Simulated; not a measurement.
# Hf_i (6-fold void) in HfO2 (P2_1/c), charge 0

One charge state (0) of a self-interstitial in HfO2 (P2_1/c), run in a cell of 96 host atoms with 1 Hf put in.

Main program and level: unnamed code; plane-wave PAW DFT, r2SCAN; relaxation and single points of a defect supercell.

**1. Set-up**

The cell holds 97 atoms: 33 Hf and 64 O. Its edges and angles: a = 10.229 Å, b = 10.363 Å, c = 10.593 Å, α = 90.0°, β = 99.5°, γ = 90.0°. It derives from HfO2 (space group P2_1/c). Nearest the centre at fractional (0.435, 0.235, 0.483): Hf97 at 0.00 Å, O11 at 2.00 Å, Hf15 at 2.02 Å, O19 at 2.02 Å, O60 at 2.04 Å, O22 at 2.13 Å, O69 at 2.21 Å, O5 at 2.58 Å.

Known beforehand: the electronic dielectric constant, principal values (4.68, 5.06, 5.10), and the static one, principal values (15.30, 19.46, 21.76), computed on the host (DFPT, PBEsol, on the r2SCAN cell), and a cell off the functional's own equilibrium shifts the ionic part.

The cell's shortest repeat is 10.2 Å.

**2. Relaxing the atoms, r2SCAN**

Each atom starts 0.05 Å or so off its site in a random direction. Forces are taken at one point at (¼, ¼, ¼).

The input, q0.relax/input.yaml:

```yaml
crystal:
  lattice:
    - [5.11472524, 0.0, 0.00439096]
    - [0.0, 5.18131434, 0.0]
    - [-0.8752188, 0.0, 5.22383757]
  atoms:
    - { symbol: Hf, position: [0.27617734, 0.45817284, 0.70826142] }
    - { symbol: Hf, position: [0.72382266, 0.95817284, 0.79173858] }
    - { symbol: Hf, position: [0.72382266, 0.54182716, 0.29173858] }
    - { symbol: Hf, position: [0.27617734, 0.04182716, 0.20826142] }
    - { symbol: O, position: [0.44799697, 0.74237157, 0.97842192] }
    - { symbol: O, position: [0.55200303, 0.24237157, 0.52157808] }
    - { symbol: O, position: [0.55200303, 0.25762843, 0.02157808] }
    - { symbol: O, position: [0.44799697, 0.75762843, 0.47842192] }
    - { symbol: O, position: [0.06994267, 0.33347536, 0.34426322] }
    - { symbol: O, position: [0.93005733, 0.83347536, 0.15573678] }
    - { symbol: O, position: [0.93005733, 0.66652464, 0.65573678] }
    - { symbol: O, position: [0.06994267, 0.16652464, 0.84426322] }
  supercell: [2, 2, 2]
  defects:
    - { interstitial: { symbol: Hf, position: [0.434648, 0.235182, 0.483403] } }
basis:
  ecutwfc: 500
  xc_grid: 2
hamiltonian:
  xc: r2scan
  pseudopotentials: { kind: paw, paw: { folder: soft_1 } }
kpoints:
  mp_grid: { grid: [1, 1, 1], shift: [0.25, 0.25, 0.25] }
scf:
  occupations: { method: fixed }
  max_iter: 100
output:
  forces: true
  charged_corrections:
    epsilon: [[5.04, 0.0, 0.14], [0.0, 5.06, 0.0], [0.14, 0.0, 4.74]]
    static_epsilon: [[21.35, 0.0, 1.58], [0.0, 19.46, 0.0], [1.58, 0.0, 15.71]]
relax:
  f_tol: 0.02
  max_steps: 80
  random_displacement: { amplitude: 0.05, seed: 8990 }
checkpoint:
  write: "../q0.relax.run"
  compress: false
  write_wavefunctions: true
  write_every: 100000
```

On the command line:

```sh
> dft run input.yaml --threads 32 --pin off --max-ram 56524MiB --backend cuda --events-out ev --progress --plain --runs-dir out --max-vram 78GiB
```

Numbers of over 12 decimals in the logs are rounded to 6 here.

Output:

```text
[... repeated set-up lines and file paths are left out, and long positions are rounded to six places ...]
Engine: dft, aarch64-unknown-linux-gnu
Pseudopotentials: kind: paw
Pseudopotential: Hf, paw, valence charge 26, recommended cutoff 500 eV (meta_gga), soft_1/Hf.paw
Pseudopotential: O, paw, valence charge 6, recommended cutoff 500 eV (meta_gga), soft_1/O.paw
Functional definition: r2SCAN
  parameter k0 = 0.174
  parameter k1 = 0.065
  parameter a1 = 4.9479
  exchange = r2scan_x(k0 = k0, k1 = k1, a1 = a1)
  correlation = r2scan_c
[...]
Crystal: 97 atoms, lattice volume = 1107.655 Å³
Basis set: ecut = 500 eV, 28081 PW (Γ), exchange–correlation on 150×160×160 points (8 copies of the dense FFT grid, shifted against one another)
Bands: 746, of which v1, the nominal top of the filled ones, is band 621 counted from 1 (620 counted from 0)
Symmetry: 1 space group operations
k-points: 1
Non-local potential: Hf, projectors of the file, l = 0: 3, l = 1: 2, l = 2: 2, l = 3: 3
Non-local potential: O, projectors of the file, l = 0: 2, l = 1: 2, l = 2: 1
PAW form: soft (Blöchl's): semilocal exchange-correlation on the pseudo side does not see the compensation charge
PAW frozen core: Hf, regenerated for the run's functional (the file was generated under x = pbe(κ = 0.804, μ = 0.219515), c = pbe(β = 0.066725))
PAW frozen core: O, regenerated for the run's functional (the file was generated under x = pbe(κ = 0.804, μ = 0.219515), c = pbe(β = 0.066725))
PAW one-centre angular grid: Hf, 974 points (default); XC on 224 Gauss nodes
PAW one-centre angular grid: O, 302 points (default); XC on 160 Gauss nodes
Initial density: superposition of atomic densities (chi_scale 0.1, normalization cell, long waves kept (reshape's long-wave potential 0.55 eV rms))
Initial wavefunctions: pseudopotential atomic-orbital guess
[...]
Functional: x = r2scan, c = r2scan; τ floored in thin density (d = 2e-4 eV/Å³)
SCF iter   1: F=—  HF=-555816.636494 eV  |F-HF|=—  |Δ(HF+E_count)|=         —  Δρ=1.05e-1  dr2=2.36e2  dr2_τ=9.74e0  ethr=3.10e-3  ⟨swp⟩=5.0  Hψ=2613  notcnv=0  defer=123
preconditioner: auto → Resta (q_TF=auto, 2.781 Å⁻¹)  ε∞=4.7  [insulator: Δε(μ)=0.185 eV  Ē_g=19.959 eV  n_scr=414 (ndim 8)  ℏωp=38.2 eV  f_vac=0.009  ε∞_Penn≈4.7]
SCF iter   2: F=—  HF=-555792.330519 eV  |F-HF|=—  |Δ(HF+E_count)|=    2.43e1  Δρ=5.13e-2  dr2=2.85e1  dr2_τ=6.72e0  ethr=3.10e-3  ⟨swp⟩=3.0  Hψ=1664  notcnv=0  defer=120
[...]
SCF iter  12: F=-555788.705900 eV  HF=-555788.705905 eV  |F-HF|=4.48e-6  |Δ(HF+E_count)|=   7.65e-6  Δρ=1.85e-5  dr2=3.32e-6  dr2_τ=3.86e-7  ethr=8.05e-10  ⟨swp⟩=5.0  Hψ=3008  notcnv=0
SCF 1 converged in 12 iterations: F = -555788.705900 eV  dr2 = 3.32e-6
  greatest PAW one-centre occupation: 0.999 electrons in one spin orbital (limit 2), on the Hf atom at site 51 (counted from 0), in its partial waves of l = 3
relax step   1: F+E_penalty+E_count = -555788.70590009 eV  Δ(F+E_penalty+E_count) = +0.000e0 eV  max|allowed force component| = 1.720e1 eV/Å  Δτ_max = 0.0000 Å  (12 SCF iters, dr2 threshold 1.00e-5 eV, accepted)
[... the SCF cycles and remarks between the steps are left out from here to the last step ...]
relax step   2: F+E_penalty+E_count = -555794.04659889 eV  Δ(F+E_penalty+E_count) = -5.341e0 eV  max|allowed force component| = 4.795e0 eV/Å  Δτ_max = 0.1989 Å  (7 SCF iters, dr2 threshold 1.00e-4 eV, accepted)
relax step   3: F+E_penalty+E_count = -555796.61998217 eV  Δ(F+E_penalty+E_count) = -2.573e0 eV  max|allowed force component| = 8.071e-1 eV/Å  Δτ_max = 0.1772 Å  (7 SCF iters, dr2 threshold 1.00e-4 eV, accepted)
relax step   4: F+E_penalty+E_count = -555797.02609849 eV  Δ(F+E_penalty+E_count) = -4.061e-1 eV  max|allowed force component| = 7.022e-1 eV/Å  Δτ_max = 0.2000 Å  (8 SCF iters, dr2 threshold 4.07e-5 eV, accepted)
relax step   7: F+E_penalty+E_count = -555797.15725078 eV  Δ(F+E_penalty+E_count) = -1.128e-2 eV  max|allowed force component| = 1.042e-1 eV/Å  Δτ_max = 0.0133 Å  (6 SCF iters, dr2 threshold 1.87e-6 eV, accepted)
relax step  12: F+E_penalty+E_count = -555797.17862740 eV  Δ(F+E_penalty+E_count) = -7.149e-3 eV  max|allowed force component| = 1.188e-1 eV/Å  Δτ_max = 0.0636 Å  (7 SCF iters, dr2 threshold 8.09e-6 eV, accepted)
relax step  17: F+E_penalty+E_count = -555797.22216226 eV  Δ(F+E_penalty+E_count) = -2.961e-3 eV  max|allowed force component| = 6.939e-2 eV/Å  Δτ_max = 0.0266 Å  (7 SCF iters, dr2 threshold 8.51e-7 eV, accepted)
relax step  22: F+E_penalty+E_count = -555797.24822790 eV  Δ(F+E_penalty+E_count) = -5.839e-3 eV  max|allowed force component| = 4.239e-2 eV/Å  Δτ_max = 0.0319 Å  (7 SCF iters, dr2 threshold 1.95e-6 eV, accepted)
[...]
SCF 25 converged in 8 iterations: F = -555797.263086 eV  dr2 = 3.83e-7
[...]
relax step  27: F+E_penalty+E_count = -555797.26489714 eV  Δ(F+E_penalty+E_count) = -1.811e-3 eV  max|allowed force component| = 5.142e-2 eV/Å  Δτ_max = 0.0448 Å  (10 SCF iters, accepted)
[...]
SCF 30 converged in 9 iterations: F = -555797.266772 eV  dr2 = 1.67e-8
[...]
- { symbol: Hf, position: [0.133066, 0.522461, 0.606539] }
    - { symbol: O, position: [0.222761, 0.870413, 0.990394] }
    - { symbol: O, position: [0.275661, 0.624575, 0.760899] }
    - { symbol: O, position: [0.271365, 0.629765, 0.511197] }
    - { symbol: O, position: [0.223457, 0.880087, 0.739654] }
    - { symbol: O, position: [0.032887, 0.670412, 0.672180] }
    - { symbol: O, position: [0.466606, 0.916770, 0.575439] }
    - { symbol: O, position: [0.463863, 0.834133, 0.828387] }
    - { symbol: O, position: [0.035361, 0.581542, 0.921107] }
    - { symbol: Hf, position: [0.656325, 0.225974, 0.334007] }
    - { symbol: Hf, position: [0.861561, 0.478336, 0.396552] }
    - { symbol: Hf, position: [0.867824, 0.269526, 0.141260] }
    - { symbol: Hf, position: [0.639265, 0.016135, 0.100485] }
    - { symbol: O, position: [0.707876, 0.368181, 0.489053] }
    - { symbol: O, position: [0.788566, 0.111228, 0.248895] }
    - { symbol: O, position: [0.775167, 0.129558, 0.004786] }
    - { symbol: O, position: [0.731378, 0.379095, 0.234437] }
    - { symbol: O, position: [0.538806, 0.166699, 0.164005] }
    - { symbol: O, position: [0.965363, 0.418524, 0.077636] }
    - { symbol: O, position: [0.963802, 0.329004, 0.329724] }
    - { symbol: O, position: [0.540649, 0.071293, 0.408325] }
    - { symbol: Hf, position: [0.634957, 0.228315, 0.855007] }
    - { symbol: Hf, position: [0.860102, 0.479685, 0.894662] }
    - { symbol: Hf, position: [0.855622, 0.267495, 0.643314] }
    - { symbol: Hf, position: [0.642194, 0.019295, 0.598173] }
    - { symbol: O, position: [0.723630, 0.371222, 0.987541] }
    - { symbol: O, position: [0.772606, 0.121762, 0.755807] }
    - { symbol: O, position: [0.790132, 0.125267, 0.501168] }
    - { symbol: O, position: [0.716798, 0.377667, 0.737716] }
    - { symbol: O, position: [0.520463, 0.158580, 0.681470] }
    - { symbol: O, position: [0.953412, 0.421346, 0.580525] }
    - { symbol: O, position: [0.956904, 0.329131, 0.829896] }
    - { symbol: O, position: [0.533691, 0.080448, 0.922197] }
    - { symbol: Hf, position: [0.637077, 0.726786, 0.354112] }
    - { symbol: Hf, position: [0.865421, 0.977341, 0.393908] }
    - { symbol: Hf, position: [0.861711, 0.769684, 0.145958] }
    - { symbol: Hf, position: [0.638342, 0.520923, 0.102631] }
    - { symbol: O, position: [0.726830, 0.869798, 0.488951] }
    - { symbol: O, position: [0.774844, 0.619502, 0.260525] }
    - { symbol: O, position: [0.775537, 0.629081, 0.009792] }
    - { symbol: O, position: [0.722488, 0.874952, 0.239130] }
    - { symbol: O, position: [0.534347, 0.665176, 0.171749] }
    - { symbol: O, position: [0.962944, 0.918130, 0.079019] }
    - { symbol: O, position: [0.965317, 0.829494, 0.327942] }
    - { symbol: O, position: [0.531647, 0.582697, 0.424843] }
    - { symbol: Hf, position: [0.636393, 0.730348, 0.853167] }
    - { symbol: Hf, position: [0.859899, 0.979089, 0.894532] }
    - { symbol: Hf, position: [0.860749, 0.771905, 0.645543] }
    - { symbol: Hf, position: [0.638012, 0.524975, 0.605426] }
    - { symbol: O, position: [0.723504, 0.870817, 0.988490] }
    - { symbol: O, position: [0.775507, 0.621239, 0.759922] }
    - { symbol: O, position: [0.774682, 0.629733, 0.509697] }
    - { symbol: O, position: [0.724923, 0.879567, 0.739821] }
    - { symbol: O, position: [0.535664, 0.671992, 0.672090] }
    - { symbol: O, position: [0.966939, 0.917602, 0.579287] }
    - { symbol: O, position: [0.964030, 0.833088, 0.829024] }
    - { symbol: O, position: [0.534213, 0.584302, 0.921304] }
    - { symbol: Hf, position: [0.498259, 0.249656, 0.499119] }
```

It took 37 s on 1 × NVIDIA GB200 with 32 threads of Arm Neoverse V2, shared host; peak memory 2.6 GiB; 1.8 min of CPU time.

Step by step (22 of 30):

| step | energy less that of the first step (eV) | largest force component (eV/Å) |
| --- | --- | --- |
| 1 | 0.0000 | 17.2017 |
| 2 | -5.3407 | 4.7952 |
| 4 | -8.3202 | 0.7022 |
| 5 | -7.7096 | 2.8523 |
| 7 | -8.4514 | 0.1042 |
| 8 | -8.4328 | 0.3088 |
| 9 | -8.4589 | 0.0642 |
| 11 | -8.4656 | 0.0899 |
| 12 | -8.4727 | 0.1188 |
| 13 | -8.4838 | 0.1321 |
| 15 | -8.4987 | 0.2488 |
| 16 | -8.5133 | 0.0807 |
| 18 | -8.5200 | 0.0733 |
| 19 | -8.5256 | 0.0615 |
| 20 | -8.5298 | 0.1314 |
| 22 | -8.5423 | 0.0424 |
| 23 | -8.5496 | 0.0987 |
| 24 | -8.5542 | 0.0668 |
| 26 | -8.3604 | 1.0304 |
| 27 | -8.5590 | 0.0514 |
| 29 | -8.5604 | 0.0176 |
| 30 | -8.5609 | 0.0185 |

Relaxation steps 5, 8, 15, 26 were tried and not accepted.

The atoms that moved most (Å, from the sites as typed, ahead of the random displacement, the mean shift of all atoms taken out):

| atom | dx | dy | dz | length |
| --- | --- | --- | --- | --- |
| Hf97 | 0.625 | 0.151 | 0.162 | 0.663 |
| Hf15 | -0.237 | 0.030 | 0.205 | 0.315 |
| Hf49 | 0.224 | -0.032 | -0.212 | 0.310 |
| O20 | -0.164 | 0.099 | 0.125 | 0.229 |
| O5 | -0.192 | 0.036 | 0.107 | 0.223 |
| O54 | 0.152 | -0.103 | -0.127 | 0.222 |
| O11 | 0.159 | 0.089 | -0.110 | 0.212 |
| O60 | 0.084 | -0.123 | -0.147 | 0.209 |

The largest force component ends at 0.0185 eV/Å, within the tolerance of 0.02 eV/Å. The energy fell by 8.56 eV, counted from the randomly displaced start.

Neighbours of Hf97 at the end:

| atom | distance (Å) |
| --- | --- |
| O11 | 2.127 |
| O69 | 2.128 |
| O60 | 2.160 |
| O22 | 2.161 |
| O19 | 2.479 |
| O53 | 2.489 |
| Hf15 | 2.581 |
| Hf49 | 2.581 |

**3. Levels and charges at this geometry**

Defect states can disperse in a cell of this size, so the energy is taken again at a 2×2×2 shifted mesh, on the relaxed structure. This run also reports how far each state near the gap is spread.

The sampling is now a 2×2×2 shifted mesh.

The input, q0.point/input.yaml:

```yaml
crystal:
  checkpoint: "../q0.relax.run"
  host: checkpoint
basis:
  ecutwfc: 500
  xc_grid: 2
hamiltonian:
  xc: r2scan
  pseudopotentials: { kind: paw, paw: { folder: soft_1 } }
kpoints:
  mp_grid: { grid: [2, 2, 2], shift: [0.5, 0.5, 0.5] }
scf:
  occupations: { method: fermi_dirac, width: 0.01 }
  max_iter: 100
output:
  forces: true
  eigenvalues: true
  charged_corrections:
    epsilon: [[5.04, 0.0, 0.14], [0.0, 5.06, 0.0], [0.14, 0.0, 4.74]]
    static_epsilon: [[21.35, 0.0, 1.58], [0.0, 19.46, 0.0], [1.58, 0.0, 15.71]]
    defect_position: [0.434648, 0.235182, 0.483403]
  eigenstates: { localisation: true }
  populations: true
  band_densities: [{ bands: [v1, v1] }, { bands: [c1, c1] }]
  write_density: true
  write_potential: true
  volumetric_format: npy
checkpoint:
  read: "../q0.relax.run"
  write: "../q0.point.run"
  compress: false
  write_wavefunctions: false
  write_every: 100000
```

Output:

```text
crystal.checkpoint: the structure is that of <dir>, a `relax` run, at its step 30: its result, under r2scan at a charge of 0 e; 97 atoms read, 0 with a starting moment; crystal.structure_sha256 for th [...]
[...]
Crystal: 97 atoms, lattice volume = 1107.655 Å³
Basis set: ecut = 500 eV, 28081 PW (Γ), exchange–correlation on 150×160×160 points (8 copies of the dense FFT grid, shifted against one another)
Bands: 746, of which v1, the nominal top of the filled ones, is band 621 counted from 1 (620 counted from 0)
[...]
k-points: 4 of 8 (time reversal used)
[...]
SCF iter   4: F=—  HF=-555797.272146 eV  |F-HF|=—  |Δ(HF+E_count)|=   3.38e-8  Δρ=6.66e-6  dr2=4.08e-7  dr2_τ=3.19e-8  ethr=2.89e-10  ⟨swp⟩=3.0  Hψ=5426  notcnv=0
SCF iter   5: F=-555797.272146 eV  HF=-555797.272146 eV  |F-HF|=4.75e-8  |Δ(HF+E_count)|=   3.31e-8  Δρ=3.03e-6  dr2=9.02e-8  dr2_τ=1.00e-8  ethr=8.05e-12  ⟨swp⟩=10.0  Hψ=25744  notcnv=0
SCF 1 converged in 5 iterations: F = -555797.272146 eV  dr2 = 9.02e-8
[...]
SCF converged after 5 iterations
Free energy (F): -555797.272146 eV
[...]
Fermi energy:    17.074578 eV
[...]
--- Löwdin populations: 97 sites ---
[...]
spilling = 0.002659 (of n_electrons = 1242.000000)
--- Band densities, each state counted as filled ---
[...]
```

Run time: 7.4 s. Hardware: 1 × NVIDIA GB200 with 32 threads; peak memory 3.8 GiB; 74 s of CPU time.

Under r2SCAN at a 2×2×2 shifted mesh the largest force component on this structure is 0.03 eV/Å.

From eigenstates.tsv, first k-point; energies on the run's zero. The participation number counts the atoms that a state is spread over, of 97; bands count from 0.

| spin | band | energy (eV) | occupation | participation | largest share on | share |
| --- | --- | --- | --- | --- | --- | --- |
| both | 615 | 12.634 | 2.00 | 48.4 | O84 | 0.05 |
| both | 616 | 12.682 | 2.00 | 34.3 | O84 | 0.07 |
| both | 617 | 12.818 | 2.00 | 22.3 | O81 | 0.08 |
| both | 618 | 12.862 | 2.00 | 26.0 | O12 | 0.06 |
| both | 619 | 16.165 | 2.00 | 6.4 | Hf97 | 0.32 |
| both | 620 | 16.515 | 2.00 | 8.7 | Hf97 | 0.28 |
| both | 621 | 17.687 | 0.00 | 42.5 | Hf64 | 0.07 |
| both | 622 | 17.832 | 0.00 | 63.9 | Hf97 | 0.04 |
| both | 623 | 17.926 | 0.00 | 61.5 | Hf16 | 0.04 |
| both | 624 | 18.003 | 0.00 | 54.7 | Hf64 | 0.04 |
| both | 625 | 18.077 | 0.00 | 58.6 | Hf52 | 0.04 |

Under r2SCAN at the first k-point of a 2×2×2 shifted mesh, the highest filled state is spread over 9 of 97 atoms, and the lowest empty one, 1.17 eV above it, is spread over 43 of 97 atoms.

From the caveats of place-levels on the r2SCAN run of this state at a 2×2×2 shifted mesh, each cut to its opening words:

- charge 0: its displacements don't fall off away from the defect: farther atoms stand 0.028 Å off the host's places

**4. Summary of results**

```
charge                                                                 : 0
total moment                                                           : none, the run has no spin polarisation
energy gained in the first finished relaxation of this state as set up : 8.56 eV, from the start as set up
largest displacement from the places given at the start                : 0.66 Å
neighbours of Hf97                                                     : O 2.13, O 2.13, O 2.16, O 2.16, O 2.48, O 2.49 Å
highest filled state at the first k-point                              : spread over 9 of 97 atoms
lowest empty state at the first k-point                                : 1.17 eV above it, spread over 43 of 97 atoms
```

What this shows: At charge 0 the cell relaxes by 8.56 eV from its start (a figure that depends in part on that start) in its first finished relaxation; after the last one (r2SCAN) atoms stand up to 0.66 Å from the places given at the start; at the first k-point the highest filled state is spread over 9 of 97 atoms and the lowest empty one lies 1.17 eV above it. place-levels (r2SCAN) holds charge 0 at 0 μB, and puts (+1/0) at 3.95 eV above the valence top, with a gap of 4.60 eV. The energy fell by 8.561 eV from the randomly displaced start; against the sites as typed, Hf97 ends farthest off, by 0.66 Å, once the mean shift is taken out. Hf97 ends 0.66 Å from where it was put, so the defect's name tells the start alone. What this leaves open: r2SCAN makes the gap too small and tends to spread out bound carriers; spin–orbit coupling, which can matter with heavy atoms, is left out.

[Logs are printed without paths, hosts, clocks, repeated set-up lines and the standing remarks that a program may print on its own settings, such as how far it seeks lower states.]

[Hosts, paths, dates, database ids (printed as entryN), source tags and the programs' standing remarks are cut or masked in the printed files.]

[A defect's name tells the site on which it was built; relaxed atoms can leave that site.]

[For some hosts the program warned that the k-mesh of the response run may be too coarse for force constants and the static dielectric constant; such warnings are not shown here.]
